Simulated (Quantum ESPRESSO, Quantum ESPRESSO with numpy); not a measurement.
**What limits the mobility in CaSe**

Aim: how strongly do carriers in CaSe couple to the lattice, and what mobility can be expected?

Method: DFT PBE, scalar-relativistic, plane waves, PseudoDojo norm-conserving pseudopotentials, table sr-pbe-0.4.1-standard, in Quantum ESPRESSO 7.5.

The database entry behind the starting cell differs from later determinations by our own check (0.1 to 0.3 % short, probably kX units), so it need not match the best structure at ambient conditions.

## Step 1: The structure

Symmetry: Fm-3m, No. 225, cubic system. The conventional cell has a = 5.912 Å, b = 5.912 Å, c = 5.912 Å, α = 90.00°, β = 90.00°, γ = 90.00°. Nearest to Ca lie 6 Se at 2.96 Å. Se has 6 Ca at 2.96 Å nearest. Farther neighbours and most contacts between anions are not listed.

## Step 2: Ground state

The self-consistent density of the unstrained cell, on which its band runs build.

scf.in

```
&control
   calculation = 'scf'
   prefix = 'x'
   outdir = './tmp'
   pseudo_dir = './pseudo'
   tprnfor = .true.
   tstress = .true.
/
&system
   ibrav = 0
   nat = 2
   ntyp = 2
   ecutwfc = 86.0
   occupations = 'fixed'
   nbnd = 15
/
&electrons
   conv_thr = 1.0d-12
   mixing_beta = 0.7
   electron_maxstep = 100
/
ATOMIC_SPECIES
 Ca     40.0780  Ca.upf
 Se     78.9710  Se.upf
CELL_PARAMETERS angstrom
     0.000000000    2.956000000    2.956000000
     2.956000000    0.000000000    2.956000000
     2.956000000    2.956000000    0.000000000
ATOMIC_POSITIONS crystal
 Ca     0.000000000   0.000000000   0.000000000
 Se     0.500000000   0.500000000   0.500000000
K_POINTS automatic
 8 8 8 0 0 0
```

Run with:

```sh
OMP_NUM_THREADS=1 mpirun -n 8 pw.x -nk 8 -in scf.in > scf.out
```

Output:

```text
Program PWSCF v.7.5

     This program is part of the open-source Quantum ESPRESSO suite
     for quantum simulation of materials; please cite
         "P. Giannozzi et al., J. Phys.:Condens. Matter 21 395502 (2009);
         "P. Giannozzi et al., J. Phys.:Condens. Matter 29 465901 (2017);
         "P. Giannozzi et al., J. Chem. Phys. 152 154105 (2020);
     in publications or presentations arising from this work. More details at

     Message from routine setup:
[...]
Total force =     0.000000     Total SCF correction =     0.000000

     Computing stress (Cartesian axis) and pressure

          total   stress  (Ry/bohr**3)                   (kbar)     P=       11.35
   0.00007713  -0.00000000  -0.00000000           11.35       -0.00       -0.00
  -0.00000000   0.00007713  -0.00000000           -0.00       11.35       -0.00
  -0.00000000  -0.00000000   0.00007713           -0.00       -0.00       11.35

     Writing all to output data dir ./tmp/x.save/ :
     XML data file, charge density, pseudopotentials, collected wavefunctions

   JOB DONE.
[key lines of the parts left out:]
!    total energy              =    -320.19528896 Ry
convergence has been achieved in  12 iterations
```

Wall time 14 s (8 MPI ranks of Arm Neoverse N1, shared host); peak memory 0.08 GiB; 1.9 min of CPU time.

Numbers from this step:

* free energy: -4356.4788 eV
* energy per atom: -2178.2394 eV
* volume per atom: 25.83 Å³
* pressure: 1.135 GPa
* gap on the ground-state mesh: 2.030 eV

At this level the gap is 2.03 eV on the k-mesh of the self-consistent run, which can miss the band edges.

## Step 3: Curvature at the band edges

The curvature is taken from levels at small steps around each extremum, in 13 directions and at two step lengths.

bands.in

```
&control
  verbosity = 'high'
   calculation = 'bands'
   prefix = 'x'
   outdir = './tmp'
   pseudo_dir = './pseudo'
/
&system
  nbnd = 21
   ibrav = 0
   nat = 2
   ntyp = 2
   ecutwfc = 86.0
   occupations = 'fixed'
/
&electrons
  diago_full_acc = .true.
  diago_thr_init = 1.0d-9
   conv_thr = 1.0d-12
   mixing_beta = 0.7
   electron_maxstep = 100
/
ATOMIC_SPECIES
 Ca     40.0780  Ca.upf
 Se     78.9710  Se.upf
CELL_PARAMETERS angstrom
     0.000000000    2.956000000    2.956000000
     2.956000000    0.000000000    2.956000000
     2.956000000    2.956000000    0.000000000
ATOMIC_POSITIONS crystal
 Ca     0.000000000   0.000000000   0.000000000
 Se     0.500000000   0.500000000   0.500000000
K_POINTS crystal
 106
   0.000000000 -0.500000000 -0.500000000 1
   0.000000000 -0.481181520 -0.481181520 1
   0.018818480 -0.500000000 -0.481181520 1
   0.018818480 -0.481181520 -0.500000000 1
   0.013306675 -0.486693325 -0.473386650 1
  -0.013306675 -0.486693325 -0.500000000 1
   0.013306675 -0.473386650 -0.486693325 1
  -0.013306675 -0.500000000 -0.486693325 1
      [... 98 more points cut here ...]
```

Run with:

```sh
OMP_NUM_THREADS=1 mpirun -n 8 pw.x -nk 8 -in bands.in > bands.out
```

Output:

```text
[banner, memory and clock lines left out]
Program PWSCF v.7.5

     Atomic positions and unit cell read from directory:
     ./tmp/x.save/

     Message from routine setup:
     using ibrav=0 with symmetry is DISCOURAGED, use correct ibrav instead

     G-vector sticks info

     bravais-lattice index     =            0
     lattice parameter (alat)  =       7.8998  a.u.
     unit-cell volume          =     348.6100 (a.u.)^3
     number of atoms/cell      =            2
     number of atomic types    =            2
     number of electrons       =        26.00
[...]
13.4448  13.4506  13.4506  17.5490  18.2101

          k =-0.7071 0.0266 0.0000 (  4724 PWs)   bands (ev):

[...]
13.4372  13.4446  13.4516  17.5380  18.1933

          k =-0.7071 0.0000 0.0266 (  4724 PWs)   bands (ev):

[...]
13.4372  13.4446  13.4516  17.5380  18.1933

     [... levels at further points cut ...]
          k = 0.0115-0.0115-0.0115 (  4669 PWs)   bands (ev):

   -38.5217 -38.5217 -38.5137 -38.5137 -38.5137 -32.3623 -13.3475 -13.3472
   -13.3472  -4.3885   7.3972   7.4094   7.4094  10.7836  11.1265  11.1278
    11.1278  11.6972  11.6972  17.1397  19.7335

     XML data file, pseudopotentials, collected wavefunctions
```

It took 30 s on 8 MPI ranks; peak memory 0.08 GiB.

Numbers from this step:

| Quantity | Value |
| --- | --- |
| gap | 2.030 eV |
| least direct gap at the extrema | 2.964 eV |

Principal masses from central differences at 0.008 and 0.03 1/Å; none where several bands meet, where no mass tensor could be fitted or where the gap at the point is too small for a parabola; 0.04 and 0.08 1/Å away from Γ, extrapolated to zero step, since the plane-wave count jumps with k. Band extrema:

```
      band  point  k1    k2    k3  valleys in the zone  degeneracy  E - E_VBM (eV)  direct gap there (eV)  m1 (m_e)  m2 (m_e)  m3 (m_e)  DOS mass of one valley (m_e)  conductivity mass (m_e)  non-parabolicity (1/eV)
conduction      X   0  -0.5  -0.5                    3           1            2.03                  2.964     0.285     0.285      1.42                         0.487                    0.389                        -
   valence      Γ   0     0     0                    1           3               0                  3.354         -         -         -                             -                        -                        -
```

The refined gap is 2.030 eV, within a few meV of the value on the ground-state mesh. The valence top is threefold here, which spin–orbit coupling would split.

## Step 4: Deformation potentials

Levels of different cells share no zero. Differences between bands need none; single edges are taken against the potential at the nuclei and a deep semicore band.

This step: DFT PBE, scalar-relativistic, plane waves, PseudoDojo norm-conserving pseudopotentials, table sr-pbe-0.4.1-standard (Quantum ESPRESSO with numpy post-processing).

Numbers from this step:

| Item | Value |
| --- | --- |
| bulk modulus | 52.7 GPa |
| conduction volume potential | 1.31 eV, from the deepest semicore band |
| valence volume potential | -1.072 eV, from the deepest semicore band |
| C11 | 116.4 GPa |
| C12 | 20.8 GPa |
| C44 | 27.2 GPa |
| shear deformation potential b | -0.147 eV (Bir-Pikus, valence band at Γ) |
| shear deformation potential d | -3.274 eV (Bir-Pikus, valence band at Γ) |
| Ξu of the X valleys | 0.528 eV, Herring-Vogt Xi_u of that conduction valley |
| effective acoustic potentials | 1.36, 4.04 eV, electrons and holes, as the scattering model takes them: the volume part, with a shear part where a uniaxial potential or b and d were obtained; below cubic symmetry the r.m.s. over the strain directions that were run, each counted once |
| volume deformation potential of the gap | 2.382 eV, dE_gap/dlnV |
| pressure coefficient of the gap | -45.2 meV/GPa |

Central differences at +-0.01; hydro per unit volume strain; trig: xy = yz = xz; mean over a degenerate set; potential at the nuclei: smooth potential under a Gaussian of 0.2 Å, mean over atoms; neither reference gives absolute potentials. Deformation, by row:

```
strain        band  point  kx (Å⁻¹)  ky (Å⁻¹)  kz (Å⁻¹)  dE/d(strain), from the electrostatic potential at the nuclei (eV)  the same from the deepest semicore band (eV)  lowest branch less the mean (eV)  highest branch less the mean (eV)
 hydro  conduction      X    -1.063         0         0                                                              3.776                                          1.31                                 -                                  -
 hydro     valence      Γ         0         0         0                                                              1.394                                        -1.072                                 0                                  0
    zz  conduction      X    -1.063         0         0                                                              3.601                                         1.133                                 -                                  -
    zz  conduction      X         0         0    -1.063                                                              4.128                                          1.66                                 -                                  -
    zz     valence      Γ         0         0         0                                                              1.396                                        -1.072                            -0.295                              0.147
  trig  conduction      X    -1.063         0         0                                                             -0.017                                        -0.034                                 -                                  -
  trig     valence      Γ         0         0         0                                                              0.005                                        -0.012                            -11.34                              5.671
```

One per cent more volume, by uniform scaling, moves the gap of 2.03 eV by +24 meV.

## Step 5: Zone-centre phonons and dielectric response

Polar scattering is set by the two dielectric constants and the longitudinal optical modes, which linear response at the zone centre gives.

This step: DFT PBE, scalar-relativistic, plane waves, PseudoDojo norm-conserving pseudopotentials, table sr-pbe-0.4.1-standard (Quantum ESPRESSO 7.5).

ph.in

```
phonons
&inputph
   prefix = 'x'
   outdir = './tmp'
   fildyn = 'g.dyn'
   tr2_ph = 1.0d-16
   epsil = .true.
/
0.000000000 0.000000000 0.000000000
```

scf.in is that of step 2.

Run with:

```sh
OMP_NUM_THREADS=1 mpirun -n 8 ph.x -nk 8 -in ph.in > ph.out
```

Output:

```text
[banner, memory and clock lines left out]
Program PHONON v.7.5

     ./tmp/x.save/

     IMPORTANT: XC functional enforced from input :
     Exchange-correlation= PBE
                           (   1   4   3   4   0   0   0)
     Any further DFT definition will be discarded
     Please, verify this is what you really want

     G-vector sticks info

     Reading collected, re-writing distributed wavefunctions in ./tmp/

     Number and degeneracy of irreps per q-point
       N         xq(1)         xq(2)         xq(3)   N irreps
[...]
freq (    1) =      -0.272364 [THz] =      -9.085082 [cm-1]
     freq (    2) =      -0.272364 [THz] =      -9.085082 [cm-1]
     freq (    3) =      -0.272364 [THz] =      -9.085082 [cm-1]
     freq (    4) =       5.328500 [THz] =     177.739639 [cm-1]
     freq (    5) =       5.328500 [THz] =     177.739639 [cm-1]
     freq (    6) =       5.328500 [THz] =     177.739639 [cm-1]
 **************************************************************************

     Mode symmetry, O_h (m-3m)  point group:

     freq (   1-   3) =         -9.1  [cm-1]   --> T_1u G_15  G_4- I
     freq (   4-   6) =        177.7  [cm-1]   --> T_1u G_15  G_4- I
```

It took 4.3 min on 8 MPI ranks; peak memory 0.35 GiB.

This step gave:

| Item | Value |
| --- | --- |
| Γ frequencies | -9.09, -9.09, -9.09, 177.7, 177.7, 177.7 cm⁻¹ (negative: imaginary), no sum rule, no LO-TO term |
| Γ symmetry | T_1u G_15 G_4- I, T_1u G_15 G_4- I, T_1u G_15 G_4- I, T_1u G_15 G_4- I, T_1u G_15 G_4- I, T_1u G_15 G_4- I |

ε∞:

```
5.69 0.00 0.00
0.00 5.69 0.00
0.00 0.00 5.69
```

Born charge (rows field, columns displacement), before the sum rule (e), principal values of the symmetric part by kind of site:

```
atom  atoms with these values    low  middle   high   mean
 Ca1                        1   2.37    2.37   2.37   2.37
 Se2                        1  -2.37   -2.37  -2.37  -2.37
```

In full for Ca1:

```
2.37 0.00 0.00
0.00 2.37 0.00
0.00 0.00 2.37
```

Normalised displacements of the dynamical-matrix file; no sum rule. The modes at Γ (shares of kinetic energy by element, %) (negative means imaginary):

```
mode  frequency (cm⁻¹)          symmetry  Ca %  Se %
   1              -9.1  T_1u G_15 G_4- I    34    66
   2              -9.1  T_1u G_15 G_4- I    34    66
   3              -9.1  T_1u G_15 G_4- I    34    66
   4             177.7  T_1u G_15 G_4- I    66    34
   5             177.7  T_1u G_15 G_4- I    66    34
   6             177.7  T_1u G_15 G_4- I    66    34
```

Displacements in mode 4 (177.7 cm⁻¹), the largest set to 1:
```
Ca1  0.91  0.93 -1.00
Se2 -0.46 -0.47  0.51
```

The three lowest modes stand at up to 9 cm⁻¹ in size, where pure translations would give zero.

## Step 6: dynmat.x

The dynamical matrix is diagonalised with the sum rule, and the modes' dipoles give the ionic part of the static constant.

dynmat.in

```
&input
   fildyn = 'g.dyn'
   asr = 'simple'
   fileig = 'dynmat.eig'
   lperm = .true.
/
```

Run with:

```sh
dynmat.x -in dynmat.in > dynmat.out
```

Output:

```text
[banner, memory and clock lines left out]
Program DYNMAT v.7.5

     Reading Dynamical Matrix from file g.dyn
     ...Force constants read
     ...epsilon and Z* read
     A direction for q was not specified:TO-LO splitting will be absent

     Polarizability (A^3 units)
     multiply by 0.390093 for Clausius-Mossotti correction
        19.281934    0.000000   -0.000000
        -0.000000   19.281934   -0.000000
         0.000000   -0.000000   19.281934

     IR activities are in (D/A)^2/amu units

# mode   [cm-1]    [THz]      IR
    1      0.00    0.0000    0.0000
    2      0.00    0.0000    0.0000
    3      0.00    0.0000    0.0000
    4    177.92    5.3338    4.8793
    5    177.92    5.3338    4.8793
    6    177.92    5.3338    4.8793

Electronic dielectric permittivity tensor (relative, adimensional)
[...]
... with zone-center polar mode contributions
[...]
0.000000   12.054647    0.000000
         0.000000    0.000000   12.054647
```

Run time: 0.48 s. Hardware: 1 thread; peak memory 0.35 GiB.

This step gave:

- frequencies: 0, 0, 0, 177.9, 177.9, 177.9 cm⁻¹

Unit eigenvectors of the mass-weighted matrix after the sum rule; no LO-TO term. Modes at Γ, with each element's share of the kinetic energy:

```
mode  frequency (cm⁻¹)          symmetry  Ca %  Se %
   1               0.0  T_1u G_15 G_4- I    34    66
   2               0.0  T_1u G_15 G_4- I    34    66
   3               0.0  T_1u G_15 G_4- I    34    66
   4             177.9  T_1u G_15 G_4- I    66    34
   5             177.9  T_1u G_15 G_4- I    66    34
   6             177.9  T_1u G_15 G_4- I    66    34
```

Each mode apart, no LO-TO term. Infrared lines, with heights relative to the strongest:

```
position (cm⁻¹)  lines merged             label  IR intensity, relative
            178             3  T_1u G_15 G_4- I                     100
```

ε₀ (ions relaxed, fixed cell):

```
12.05  0.00  0.00
 0.00 12.05  0.00
 0.00  0.00 12.05
```

The highest mode in this list at Γ, 177.9 cm⁻¹, has its largest share on Ca (66 % of the kinetic energy). The infrared spectrum is led by the line at 178 cm⁻¹ (T_1u G_15 G_4- I).

## Step 7: Zone-centre modes with the field of longitudinal waves

dynmat.in

```
&input
   fildyn = 'g.dyn'
   asr = 'simple'
   fileig = 'dynmat.eig'
   q(1) = 1.0
   q(2) = 0.0
   q(3) = 0.0
/
```

Run with:

```sh
dynmat.x -in dynmat.in > dynmat.out
```

Output:

```text
[banner, memory and clock lines left out]
Program DYNMAT v.7.5

     Reading Dynamical Matrix from file g.dyn
     ...Force constants read
     ...epsilon and Z* read

     Polarizability (A^3 units)
     multiply by 0.390093 for Clausius-Mossotti correction
        19.281934    0.000000   -0.000000
        -0.000000   19.281934   -0.000000
         0.000000   -0.000000   19.281934

     IR activities are in (D/A)^2/amu units

# mode   [cm-1]    [THz]      IR
    1     -0.00   -0.0000    0.0000
    2      0.00    0.0000    0.0000
    3      0.00    0.0000    0.0000
    4    177.92    5.3338    4.8793
    5    177.92    5.3338    4.8793
    6    258.95    7.7632    4.8793
```

Run time: 0.49 s. Hardware: 1 thread; peak memory 0.35 GiB.

Numbers from this step:

```
frequencies : 0, 0, 0, 177.9, 177.9, 258.9 cm⁻¹
```

[end of part 1 of 2]

[Launcher and loader lines and one remark on files are left out of these logs.]

[Logs are printed without paths, hosts, clocks, repeated set-up lines and the standing remarks that a program may print on its own settings, such as how far it seeks lower states.]

[Hosts, paths, dates, database ids (printed as entryN), source tags and the programs' standing remarks are cut or masked in the printed files.]
